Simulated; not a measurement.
# NaFeO2: parallel and opposed starts

Does NaFeO2 prefer parallel or opposed moments?

Main program and level: unnamed code; PBEsol with U = 4.5 eV on Fe d; plane-wave spin-polarised DFT, collinear, default PAW files, self-consistent single point.

The database entry behind the starting cell differs from later determinations by our own check (an axis about 1.0 % short against later determinations), so it need not match the best structure at ambient conditions.

## (1) Set-up

Symmetry: R-3m, No. 166, trigonal system. The conventional cell has a = 3.019 Å, b = 3.019 Å, c = 15.934 Å, α = 90.00°, β = 90.00°, γ = 120.00°. Na has 6 O at 2.49 Å nearest. Nearest to Fe lie 6 O at 1.95 Å. Nearest to O lie 3 Fe at 1.95 Å and 3 Na at 2.49 Å. Farther neighbours and most contacts between anions are not listed.

## (2) Run 1 (ferro +)

The first start has every moment pointing the same way.

Contents of input.yaml:

```yaml
crystal:
  lattice:
    - [1.5093688722, 0.8714345246, 5.311356463]
    - [-1.5093688722, 0.8714345246, 5.311356463]
    - [0.0, -1.7428690493, 5.311356463]
  atoms:
    - { symbol: Na, position: [0.0, 0.0, 0.0] }
    - { symbol: Fe, position: [0.5, 0.5, 0.5], spin: 4.0 }
    - { symbol: O, position: [0.778, 0.778, 0.778] }
    - { symbol: O, position: [0.222, 0.222, 0.222] }
magnetization:
  spin_polarized: true
kpoints:
  mp_grid: { grid: [10, 10, 10] }
hamiltonian:
  xc: pbesol
  hubbard: { sites: [{ species: Fe, l: d, u_eff: 4.5 }] }
scf:
  occupations: { method: fermi_dirac, width: 0.05 }
checkpoint:
  write: ground.run
  compress: false
  write_wavefunctions: false
  write_every: 100000
```

Started as:

```bash
$ dft run input.yaml --threads 4 --pin off --max-ram 8192MiB --backend cpu --events-out ev --progress --plain --runs-dir out
```

Numbers of over 12 decimals in the logs are rounded to 6 here.

The log of the run:

```text
basis.fft_grid_basis auto: the FFT boxes are laid along the combinations [[1, 0, -1], [0, 1, -1], [0, 0, 1]] of the cell's own vectors, 3.019, 3.019 and 5.590 Å long. The dense box has 24×24×40 points. Along the cell's own vectors, as sized, it would have 40×40×40, 2.78 times as many. Of the 12 symmetry operations that the crystal satisfies within crystal.symmetry.tolerance (time reversal apart; of a slab, those that [...]
Na: projections on atomic orbitals take those of the free atom [He] 2s2 2p6 3s1, of charge +0.00 (hamiltonian.pseudopotentials.projection_atoms); the dataset's partial waves leave at most 1.8e-8 of an orbital's norm unspanned inside its sphere
Fe: projections on atomic orbitals take those of the free atom [Ne] 3s2 3p6 3d6 4s2, of charge +0.00 (hamiltonian.pseudopotentials.projection_atoms); the dataset's partial waves leave at most 1.1e-6 of an orbital's norm unspanned inside its sphere
O: projections on atomic orbitals take those of the free atom [He] 2s2 2p4, of charge +0.00 (hamiltonian.pseudopotentials.projection_atoms); the dataset's partial waves leave at most 1.9e-8 of an orbital's norm unspanned inside its sphere
Engine: dft, aarch64-unknown-linux-gnu
Pseudopotentials: kind: paw
Pseudopotential: Na, paw, valence charge 9, recommended cutoff 420 eV (normal), Na.paw
Pseudopotential: Fe, paw, valence charge 16, recommended cutoff 420 eV (normal), Fe.paw
Pseudopotential: O, paw, valence charge 6, recommended cutoff 420 eV (normal), O.paw
Functional definition: PBEsol
  exchange = pbesol_x
  correlation = pbesol_c
Crystal: 4 atoms, lattice volume = 41.917 Å³
Basis set: ecut = 420 eV, 803 PW (Γ), FFT grids on a1−a3, a2−a3, a3
Bands: 25, of which v1, the nominal top of the filled ones, is band 19 counted from 1 (18 counted from 0)
Symmetry: 12 space group operations
Space group: R-3m (ITA 166), of the structure as read, at distance tolerance 3.5e-5 Å
Magnetic group: BNS 166.97 (UNI 1327), of the structure as read, at distance tolerance 3.5e-5 Å
k-points: 116 of 1000
Non-local potential: Na, projectors of the file, l = 0: 3, l = 1: 2, l = 2: 1
Non-local potential: Fe, projectors of the file, l = 0: 3, l = 1: 2, l = 2: 3, l = 3: 1
Non-local potential: O, projectors of the file, l = 0: 2, l = 1: 2, l = 2: 1
PAW form: soft (Blöchl's): semilocal exchange-correlation on the pseudo side does not see the compensation charge
PAW frozen core: Na, regenerated for the run's functional, and the local potential with it (the file was generated under x = pbe(κ = 0.804, μ = 0.219515), c = pbe(β = 0.066725))
PAW frozen core: Fe, regenerated for the run's functional, and the local potential with it (the file was generated under x = pbe(κ = 0.804, μ = 0.219515), c = pbe(β = 0.066725))
PAW frozen core: O, regenerated for the run's functional, and the local potential with it (the file was generated under x = pbe(κ = 0.804, μ = 0.219515), c = pbe(β = 0.066725))
PAW one-centre angular grid: Na, 110 points (default); XC on 64 Gauss nodes
PAW one-centre angular grid: Fe, 590 points (default); XC on 64 Gauss nodes
PAW one-centre angular grid: O, 110 points (default); XC on 64 Gauss nodes
Initial density: superposition of atomic densities (chi_scale 0.1, normalization cell, long waves kept (reshape's long-wave potential 0.18 eV rms))
Starting moments: Σ|m| = 4 μB on 1 of 4 sites
Initial wavefunctions: pseudopotential atomic-orbital guess
Functional: x = pbesol(κ = 0.804, μ = 0.123457), c = pbesol(β = 0.046)
SCF iter   1: F=—  HF=-7044.486784 eV  |F-HF|=—  |Δ(HF+E_count)|=         —  Δρ=6.18e-2 (↑6.18e-2 ↓5.49e-2)  dr2=2.44e0  dr2_m=6.13e-1  M=4.786 μB ∫|m|=4.786 μB  β_m=1.00  ethr=3.10e-3  ⟨swp⟩=5.5  Hψ=22194  notcnv=0
preconditioner: auto → Kerker (q_TF=auto, 2.672 Å⁻¹)  [metal: Δε(μ)=0.002 eV  Ē_g=17.271 eV  σ=0.050 eV  W_gap=0.01  n_scr=16 (ndim 8)  ℏωp=29.8 eV  f_vac=0.000  D(μ)=2.41/eV (n_scr^D=28)]
spin=Collinear: Kerker preconditioning applied to the charge; magnetization (m = ρ↑ − ρ↓) channel mixes plain (no charge-response kernel on spin).
SCF iter   2: F=—  HF=-7044.223470 eV  |F-HF|=—  |Δ(HF+E_count)|=   2.63e-1  Δρ=3.15e-2 (↑2.78e-2 ↓3.15e-2)  dr2=1.26e0  dr2_m=1.17e-1  M=5.000 μB ∫|m|=5.000 μB  β_m=1.00  ethr=3.10e-3  ⟨swp⟩=2.5  Hψ=11088  notcnv=0  defer=200
preconditioner: auto → none  [insulator: Δε(μ)=0.685 eV  Ē_g=17.330 eV  σ=0.050 eV  W_gap=1.00  n_scr=16 (ndim 8)  ℏωp=29.8 eV  f_vac=0.000  D(μ)=0.00/eV (n_scr^D=0)  ε∞_Penn≈4.0]
SCF iter   3: F=—  HF=-7044.027447 eV  |F-HF|=—  |Δ(HF+E_count)|=   1.96e-1  Δρ=1.51e-2 (↑1.41e-2 ↓1.51e-2)  dr2=2.54e-1  dr2_m=5.09e-3  M=5.000 μB ∫|m|=5.000 μB  β_m=0.30  ethr=3.10e-3  ⟨swp⟩=2.8  Hψ=9348  notcnv=0  defer=200
SCF iter   4: F=—  HF=-7044.186269 eV  |F-HF|=—  |Δ(HF+E_count)|=   1.59e-1  Δρ=7.92e-3 (↑5.89e-3 ↓7.92e-3)  dr2=3.74e-2  dr2_m=3.90e-3  M=5.000 μB ∫|m|=5.000 μB  β_m=0.30  ethr=6.85e-4  ⟨swp⟩=2.3  Hψ=11544  notcnv=0  defer=192
SCF iter   5: F=—  HF=-7044.288382 eV  |F-HF|=—  |Δ(HF+E_count)|=   1.02e-1  Δρ=3.47e-3 (↑3.47e-3 ↓3.45e-3)  dr2=5.19e-3  dr2_m=1.46e-3  M=5.000 μB ∫|m|=5.000 μB  β_m=1.00  ethr=1.01e-4  ⟨swp⟩=2.5  Hψ=11172  notcnv=0  defer=190
SCF iter   6: F=—  HF=-7044.338249 eV  |F-HF|=—  |Δ(HF+E_count)|=   4.99e-2  Δρ=9.11e-4 (↑7.33e-4 ↓9.11e-4)  dr2=6.21e-4  dr2_m=5.39e-5  M=5.000 μB ∫|m|=5.000 μB  β_m=1.00  ethr=1.40e-5  ⟨swp⟩=2.0  Hψ=11262  notcnv=0  defer=191
SCF iter   7: F=—  HF=-7044.360352 eV  |F-HF|=—  |Δ(HF+E_count)|=   2.21e-2  Δρ=4.05e-4 (↑3.56e-4 ↓4.05e-4)  dr2=9.51e-5  dr2_m=1.89e-5  M=5.000 μB ∫|m|=5.000 μB  β_m=1.00  ethr=1.68e-6  ⟨swp⟩=2.0  Hψ=9939  notcnv=0  defer=191
SCF iter   8: F=—  HF=-7044.371929 eV  |F-HF|=—  |Δ(HF+E_count)|=   1.16e-2  Δρ=2.61e-4 (↑9.08e-5 ↓2.61e-4)  dr2=1.15e-5  dr2_m=7.70e-6  M=5.000 μB ∫|m|=5.000 μB  β_m=0.30  ethr=2.57e-7  ⟨swp⟩=2.0  Hψ=10014  notcnv=0  defer=191
Mixer restart at iter 8: flushing history
spin-set hold released at iteration 8 (site moments contracting): the magnetisation degrees of freedom join the quasi-Newton model from the next iteration; the mixer history was flushed
SCF iter   9: F=—  HF=-7044.377908 eV  |F-HF|=—  |Δ(HF+E_count)|=   5.98e-3  Δρ=2.46e-4 (↑1.48e-4 ↓2.46e-4)  dr2=8.90e-6  dr2_m=1.09e-5  M=5.000 μB ∫|m|=5.000 μB  β_m=0.65  ethr=3.12e-8  ⟨swp⟩=2.0  Hψ=9941  notcnv=0  defer=191
SCF iter  10: F=—  HF=-7044.384178 eV  |F-HF|=—  |Δ(HF+E_count)|=   6.27e-3  Δρ=7.10e-4 (↑3.06e-4 ↓7.10e-4)  dr2=3.43e-4  dr2_m=2.04e-5  M=5.000 μB ∫|m|=5.000 μB  β_m=0.50  ethr=2.41e-8  ⟨swp⟩=3.0  Hψ=13925  notcnv=0  defer=191
SCF iter  11: F=—  HF=-7044.384109 eV  |F-HF|=—  |Δ(HF+E_count)|=   6.94e-5  Δρ=1.56e-4 (↑1.07e-4 ↓1.56e-4)  dr2=5.08e-6  dr2_m=4.78e-6  M=5.000 μB ∫|m|=5.000 μB  β_m=0.64  ethr=2.41e-8  ⟨swp⟩=2.8  Hψ=10469  notcnv=0  defer=191
SCF iter  12: F=—  HF=-7044.384118 eV  |F-HF|=—  |Δ(HF+E_count)|=   9.28e-6  Δρ=8.57e-5 (↑5.18e-5 ↓8.57e-5)  dr2=2.02e-6  dr2_m=1.24e-6  M=5.000 μB ∫|m|=5.000 μB  β_m=0.82  ethr=1.37e-8  ⟨swp⟩=2.0  Hψ=9709  notcnv=0  defer=191
SCF iter  13: F=—  HF=-7044.384121 eV  |F-HF|=—  |Δ(HF+E_count)|=   2.48e-6  Δρ=5.07e-5 (↑4.25e-5 ↓5.07e-5)  dr2=3.00e-6  dr2_m=7.29e-8  M=5.000 μB ∫|m|=5.000 μB  β_m=0.62  ethr=5.46e-9  ⟨swp⟩=2.0  Hψ=9856  notcnv=0  defer=191
iter 14 met the thresholds in force, and the SCF goes on: an eigenvalue changes by 1.19 meV, over its tolerance of 0.50 meV (output.eigenvalues, Limitations)
SCF iter  14: F=-7044.384120 eV  HF=-7044.384120 eV  |F-HF|=3.79e-8  |Δ(HF+E_count)|=   8.51e-7  Δρ=1.58e-5 (↑4.52e-6 ↓1.58e-5)  dr2=6.28e-8  dr2_m=3.75e-8  M=5.000 μB ∫|m|=5.000 μB  β_m=0.80  ethr=2.70e-10  ⟨swp⟩=2.0  Hψ=15180  notcnv=0
SCF iter  15: F=-7044.384120 eV  HF=-7044.384120 eV  |F-HF|=7.90e-9  |Δ(HF+E_count)|=   5.97e-9  Δρ=3.34e-6 (↑1.84e-6 ↓3.34e-6)  dr2=8.10e-9  dr2_m=6.81e-10  M=5.000 μB ∫|m|=5.000 μB  ethr=1.70e-10  ⟨swp⟩=1.0  Hψ=14189  notcnv=0
SCF 1 converged in 15 iterations: F = -7044.384120 eV  dr2 = 8.10e-9
  greatest PAW one-centre occupation: 1.003 electrons in one spin orbital (limit 2), on the Fe atom at site 1 (counted from 0), in its partial waves of l = 1
SCF converged after 15 iterations
an eigenvalue changed by more than its tolerance at an iteration that met the thresholds in force, so the SCF went on 1 time: the last check found none over its tolerance
Magnetization: 5.0000 μB (21.0000 up, 16.0000 down)
Absolute magnetization: 5.0003 μB (∫|ρ↑−ρ↓|, with the PAW one-centre terms)
Spin contamination: 0.0037 ħ² per cell (⟨S²⟩ above its minimum at these occupations)
Per-site moments (μB) at R_I (Å): [(0.010081, 1.025844), (3.887165, 0.805692), (0.299408, 0.805692), (0.299408, 0.805692)]
Free energy (F): -7044.384120 eV
Harris-Foulkes:  -7044.384120 eV  (|F-HF|=7.90e-9)
Internal energy: -7044.384120 eV  (E = F + TS)
E sigma→0 (E₀):  -7044.384120 eV
Entropy (-TS):   -0.000000 eV (-0.000 meV/atom)
Fermi energy:    10.619576 eV
--- Per-component energies (eV) ---
  E_band       = -529.529449
  E_kinetic    = 811.993558
  E_local      = -4768.733887  (includes V_loc(G=0)·N_el)
  E_nonlocal   = 440.240817
  E_hartree    = 1894.466092
  E_xc         = -300.524238
  E_vxc        = -387.212411  (∫ρ·V_xc dr)
  E_hubbard    = 1.498886  (on-site DFT+U / exact-exchange correction)
  E_vhub       = -10.089243  (the Hubbard potential's part of the band-sum identity)
  E_paw        = -1892.935119  (= ΣΔE_a)
  E_vpaw       = -404.664383  (= ΣTr[D̂ρ^β])
  E_aug_tail   = 0.005984  (compensation charges beyond the density's cutoff)
  E_ewald      = -3230.700684
  E_core_change = 0.304471  (= ΣΔE_core)
  E_smearing   = -0.000000  (= −TS)
  E_closure    = 0.000000  (closes the sum)
  Σ components = -7044.384120   (vs F -7044.384120, Δ=0.00e0)
Occupation matrices written to <dir>
```

It took 6.4 s on 4 threads of Arm Neoverse V1, shared host; peak memory 0.51 GiB; 22 s of CPU time.

In the SCF lines HF is the Harris–Foulkes energy and dr2 the Hartree energy of the density residual, in eV; the loop may stop once dr2 is under the threshold and the program's other checks hold. Hψ counts applications of the Hamiltonian.

Site moment by atom:

| atom | site moment (μB) |
| --- | --- |
| Na1 | 0.01 |
| Fe2 | 3.89 |
| O3 | 0.30 |
| O4 | 0.30 |

The run ends ferromagnetic, with moments up to 3.89 μB.

## (3) Run 2 (antiferro q=(0,1/2,1/2) +−)

Wavevectors q are in fractions of the reciprocal vectors of the first cell as typed.

Now an order with opposed moments, at the same cutoff and smearing.

The shells start from the occupation matrices of the lowest run so far, in the hope that the orders share one orbital state.

The cell is doubled to 8 atoms to hold this order.

Contents of input.yaml:

```yaml
crystal:
  lattice:
    - [1.5093688722, 0.8714345246, 5.311356463]
    - [-3.0187377444, 1.7428690492, 10.622712926]
    - [-1.5093688722, -0.8714345247, 10.622712926]
  atoms:
    - { symbol: Na, position: [0.0, 0.0, 0.0] }
    - { symbol: Na, position: [0.0, 0.5, 0.0] }
    - { symbol: Fe, position: [0.5, 0.0, 0.5], spin: 4.0 }
    - { symbol: Fe, position: [0.5, 0.5, 0.5], spin: -4.0 }
    - { symbol: O, position: [0.778, 0.0, 0.778] }
    - { symbol: O, position: [0.778, 0.5, 0.778] }
    - { symbol: O, position: [0.222, 0.0, 0.222] }
    - { symbol: O, position: [0.222, 0.5, 0.222] }
magnetization:
  spin_polarized: true
kpoints:
  mp_grid: { grid: [10, 5, 10] }
hamiltonian:
  xc: pbesol
  hubbard:
    occupation_matrices:
      a1_more:
        matrix:
          - [0.9962, 0.0, 0.0, 0.0, 0.0]
          - [0.0, 0.9961, 0.0, 0.0, 0.0022]
          - [0.0, 0.0, 0.9961, 0.0022, 0.0]
          - [0.0, 0.0, 0.0022, 0.9956, 0.0]
          - [0.0, 0.0022, 0.0, 0.0, 0.9956]
      a1_less:
        matrix:
          - [0.0867, 0.0, 0.0, 0.0, 0.0]
          - [0.0, 0.1997, 0.0, 0.0, -0.1023]
          - [0.0, 0.0, 0.1997, -0.1023, 0.0]
          - [0.0, 0.0, -0.1023, 0.1752, 0.0]
          - [0.0, -0.1023, 0.0, 0.0, 0.1752]
    sites:
      - { site: 2, l: d, u_eff: 4.5, starting_ns: [{ spin: up, occupation_matrix: a1_more }, { spin: down, occupation_matrix: a1_less }] }
      - { site: 3, l: d, u_eff: 4.5, starting_ns: [{ spin: up, occupation_matrix: a1_less }, { spin: down, occupation_matrix: a1_more }] }
scf:
  occupations: { method: fermi_dirac, width: 0.05 }
  lower_state_search: "off"
checkpoint:
  write: ground.run
  compress: false
  write_wavefunctions: false
  write_every: 100000
```

The log of the run:

```text
[...]
Crystal: 8 atoms, lattice volume = 83.833 Å³
Basis set: ecut = 420 eV, 1631 PW (Γ), FFT grids on a1, a2−a3, −2a1+a3
Bands: 50, of which v1, the nominal top of the filled ones, is band 37 counted from 1 (36 counted from 0)
Symmetry: 4 space group operations
[...]
k-points: 156 of 500
[...]
Starting moments: Σ|m| = 8 μB on 2 of 8 sites
Starting magnetic order: antiferromagnet; a translation exchanges its spin sublattices: spin-degenerate at every k-point
[...]
SCF iter   1: F=—  HF=-14089.627709 eV  |F-HF|=—  |Δ(HF+E_count)|=         —  Δρ=5.54e-2 (↑5.54e-2 ↓5.54e-2)  dr2=5.14e0  dr2_m=8.37e-1  M=0.000 μB ∫|m|=8.452 μB  β_m=1.00  ethr=3.10e-3  ⟨swp⟩=6.0  Hψ=27238  notcnv=0  defer=35
[...]
spin=Collinear: Resta preconditioning applied to the charge; magnetization (m = ρ↑ − ρ↓) channel mixes plain (no charge-response kernel on spin).
SCF iter   2: F=—  HF=-14088.727823 eV  |F-HF|=—  |Δ(HF+E_count)|=   9.00e-1  Δρ=2.77e-2 (↑2.77e-2 ↓2.77e-2)  dr2=2.02e0  dr2_m=1.97e-1  M=0.000 μB ∫|m|=8.920 μB  β_m=1.00  ethr=3.10e-3  ⟨swp⟩=2.6  Hψ=14792  notcnv=0  defer=689
[...]
SCF iter  14: F=-14088.971691 eV  HF=-14088.971691 eV  |F-HF|=1.26e-10  |Δ(HF+E_count)|=   9.11e-9  Δρ=1.03e-6 (↑1.03e-6 ↓1.03e-6)  dr2=1.93e-9  dr2_m=1.68e-10  M=0.000 μB ∫|m|=8.890 μB  ethr=4.05e-11  ⟨swp⟩=1.0  Hψ=21015  notcnv=0
SCF 1 converged in 14 iterations: F = -14088.971691 eV  dr2 = 1.93e-9
[...]
SCF converged after 14 iterations
[...]
Magnetization: 0.0000 μB (37.0000 up, 37.0000 down)
Absolute magnetization: 8.8963 μB (∫|ρ↑−ρ↓|, with the PAW one-centre terms)
[...]
Per-site moments (μB) at R_I (Å): [(0.010111, 1.025844), (-0.010111, 1.025844), (3.826500, 0.805692), (-3.826500, 0.805692), (-0.084411, 0.805692), (0.084411, 0.805692), (-0.084411, 0.805692), (0.084411, 0.805692)]
Free energy (F): -14088.971691 eV
[...]
Internal energy: -14088.971691 eV  (E = F + TS)
E sigma→0 (E₀):  -14088.971691 eV
Entropy (-TS):   -0.000000 eV (-0.000 meV/atom)
Fermi energy:    10.670142 eV
[...]
--- Specified on-site occupations, and those of the state reported ---
  electrons in the specified blocks: 11.6322 specified, 11.6982 found
  site 3 (l=d) ↑: largest change of an orbital's occupation 0.0300; electrons 0.8365 specified, 0.8816 found; spectral distance 0.0383
  site 2 (l=d) ↓: largest change of an orbital's occupation 0.0300; electrons 0.8365 specified, 0.8816 found; spectral distance 0.0383
[...]
Occupation matrices written to <dir>
```

Run time: 16 s. Hardware: 4 threads; peak memory 1.2 GiB; 62 s of CPU time.

Site moment by atom:

```
atom  site moment (μB)
 Na1              0.01
 Na2             -0.01
 Fe3              3.83
 Fe4             -3.83
  O5             -0.08
  O6              0.08
  O7             -0.08
  O8              0.08
```

The run ends antiferromagnetic, with moments up to 3.83 μB, 25.4 meV an atom below the first run in free energy.

## (4) Run 3 (antiferro q=(0,0,1/2) +−)

A self-consistent run from these starting moments shows which magnetic state they lead to.

The shells start from the occupation matrices of the lowest run so far, in the hope that the orders share one orbital state.

This order needs a doubled cell of 8 atoms.

This run holds the same structure in another cell (b 11.180 → 5.590 Å, c 10.765 → 11.180 Å, α 15.7 → 31.3°, β 27.5 → 31.3°).

Contents of input.yaml:

```yaml
crystal:
  lattice:
    - [1.5093688722, 0.8714345246, 5.311356463]
    - [-1.5093688722, 0.8714345246, 5.311356463]
    - [0.0, -3.4857380986, 10.622712926]
  atoms:
    - { symbol: Na, position: [0.0, 0.0, 0.0] }
    - { symbol: Na, position: [0.0, 0.0, 0.5] }
    - { symbol: Fe, position: [0.5, 0.5, 0.25], spin: 4.0 }
    - { symbol: Fe, position: [0.5, 0.5, 0.75], spin: -4.0 }
    - { symbol: O, position: [0.778, 0.778, 0.389] }
    - { symbol: O, position: [0.778, 0.778, 0.889] }
    - { symbol: O, position: [0.222, 0.222, 0.111] }
    - { symbol: O, position: [0.222, 0.222, 0.611] }
magnetization:
  spin_polarized: true
kpoints:
  mp_grid: { grid: [10, 10, 5] }
hamiltonian:
  xc: pbesol
  hubbard:
    occupation_matrices:
      a1_more:
        matrix:
          - [0.9954, 0.0001, 0.0, 0.0001, 0.0002]
          - [0.0001, 0.9929, 0.0011, -0.0006, 0.0042]
          - [0.0, 0.0011, 0.9916, 0.0049, -0.0006]
          - [0.0001, -0.0006, 0.0049, 0.9936, 0.0003]
          - [0.0002, 0.0042, -0.0006, 0.0003, 0.994]
      a1_less:
        matrix:
          - [0.1074, -0.005, -0.0029, -0.0044, -0.0076]
          - [-0.005, 0.2032, -0.0107, -0.0032, -0.095]
          - [-0.0029, -0.0107, 0.2155, -0.0913, -0.0032]
          - [-0.0044, -0.0032, -0.0913, 0.181, -0.0058]
          - [-0.0076, -0.095, -0.0032, -0.0058, 0.1744]
    sites:
      - { site: 2, l: d, u_eff: 4.5, starting_ns: [{ spin: up, occupation_matrix: a1_more }, { spin: down, occupation_matrix: a1_less }] }
      - { site: 3, l: d, u_eff: 4.5, starting_ns: [{ spin: up, occupation_matrix: a1_less }, { spin: down, occupation_matrix: a1_more }] }
scf:
  occupations: { method: fermi_dirac, width: 0.05 }
  lower_state_search: "off"
checkpoint:
  write: ground.run
  compress: false
  write_wavefunctions: false
  write_every: 100000
```

The log of the run:

```text
Warning: crystal.symmetry: narrowed to the stabiliser of the occupation matrices — unitary ops 4 → 2, anti-unitary 4 → 2; lowered by the specified shells (site 2, l: d), (site 3, l: d); largest admitted image defect 4.4e-16, smallest excluded 2.1e-2 — at a splitting's scale: the group the occupation matrices' own texture admits
[...]
Crystal: 8 atoms, lattice volume = 83.833 Å³
[...]
Free energy (F): -14088.973235 eV
[...]
Internal energy: -14088.973235 eV  (E = F + TS)
E sigma→0 (E₀):  -14088.973235 eV
Entropy (-TS):   -0.000000 eV (-0.000 meV/atom)
Fermi energy:    10.672089 eV
[...]
--- Specified on-site occupations, and those of the state reported ---
  electrons in the specified blocks: 11.6980 specified, 11.6983 found
[...]
Occupation matrices written to <dir>
[key lines of the parts left out:]
SCF converged after 13 iterations
Magnetization: 0.0000 μB (37.0000 up, 37.0000 down)
```

Run time: 20 s. Hardware: 4 threads; peak memory 1.6 GiB.

Site moment by atom:

| atom | site moment (μB) |
| --- | --- |
| Na1 | 0.00 |
| Na2 | 0.00 |
| Fe3 | 3.83 |
| Fe4 | -3.83 |
| O5 | 0.08 |
| O6 | -0.08 |
| O7 | 0.08 |
| O8 | -0.08 |

The run ends antiferromagnetic, with moments up to 3.83 μB, 25.6 meV an atom below the first run in free energy.

(Continued in part 2 of 2.)

[Logs and program files are shortened in this print: banners, set-up blocks, solver, clock and traceback lines can be left out without a mark of their own.]

[Logs are printed without paths, hosts, clocks, repeated set-up lines and the standing remarks that a program may print on its own settings, such as how far it seeks lower states.]

[Hosts, paths, dates, database ids (printed as entryN), source tags and the programs' standing remarks are cut or masked in the printed files.]

[Where a cell is said to come from a database of computed structures, the database is the Materials Project.]
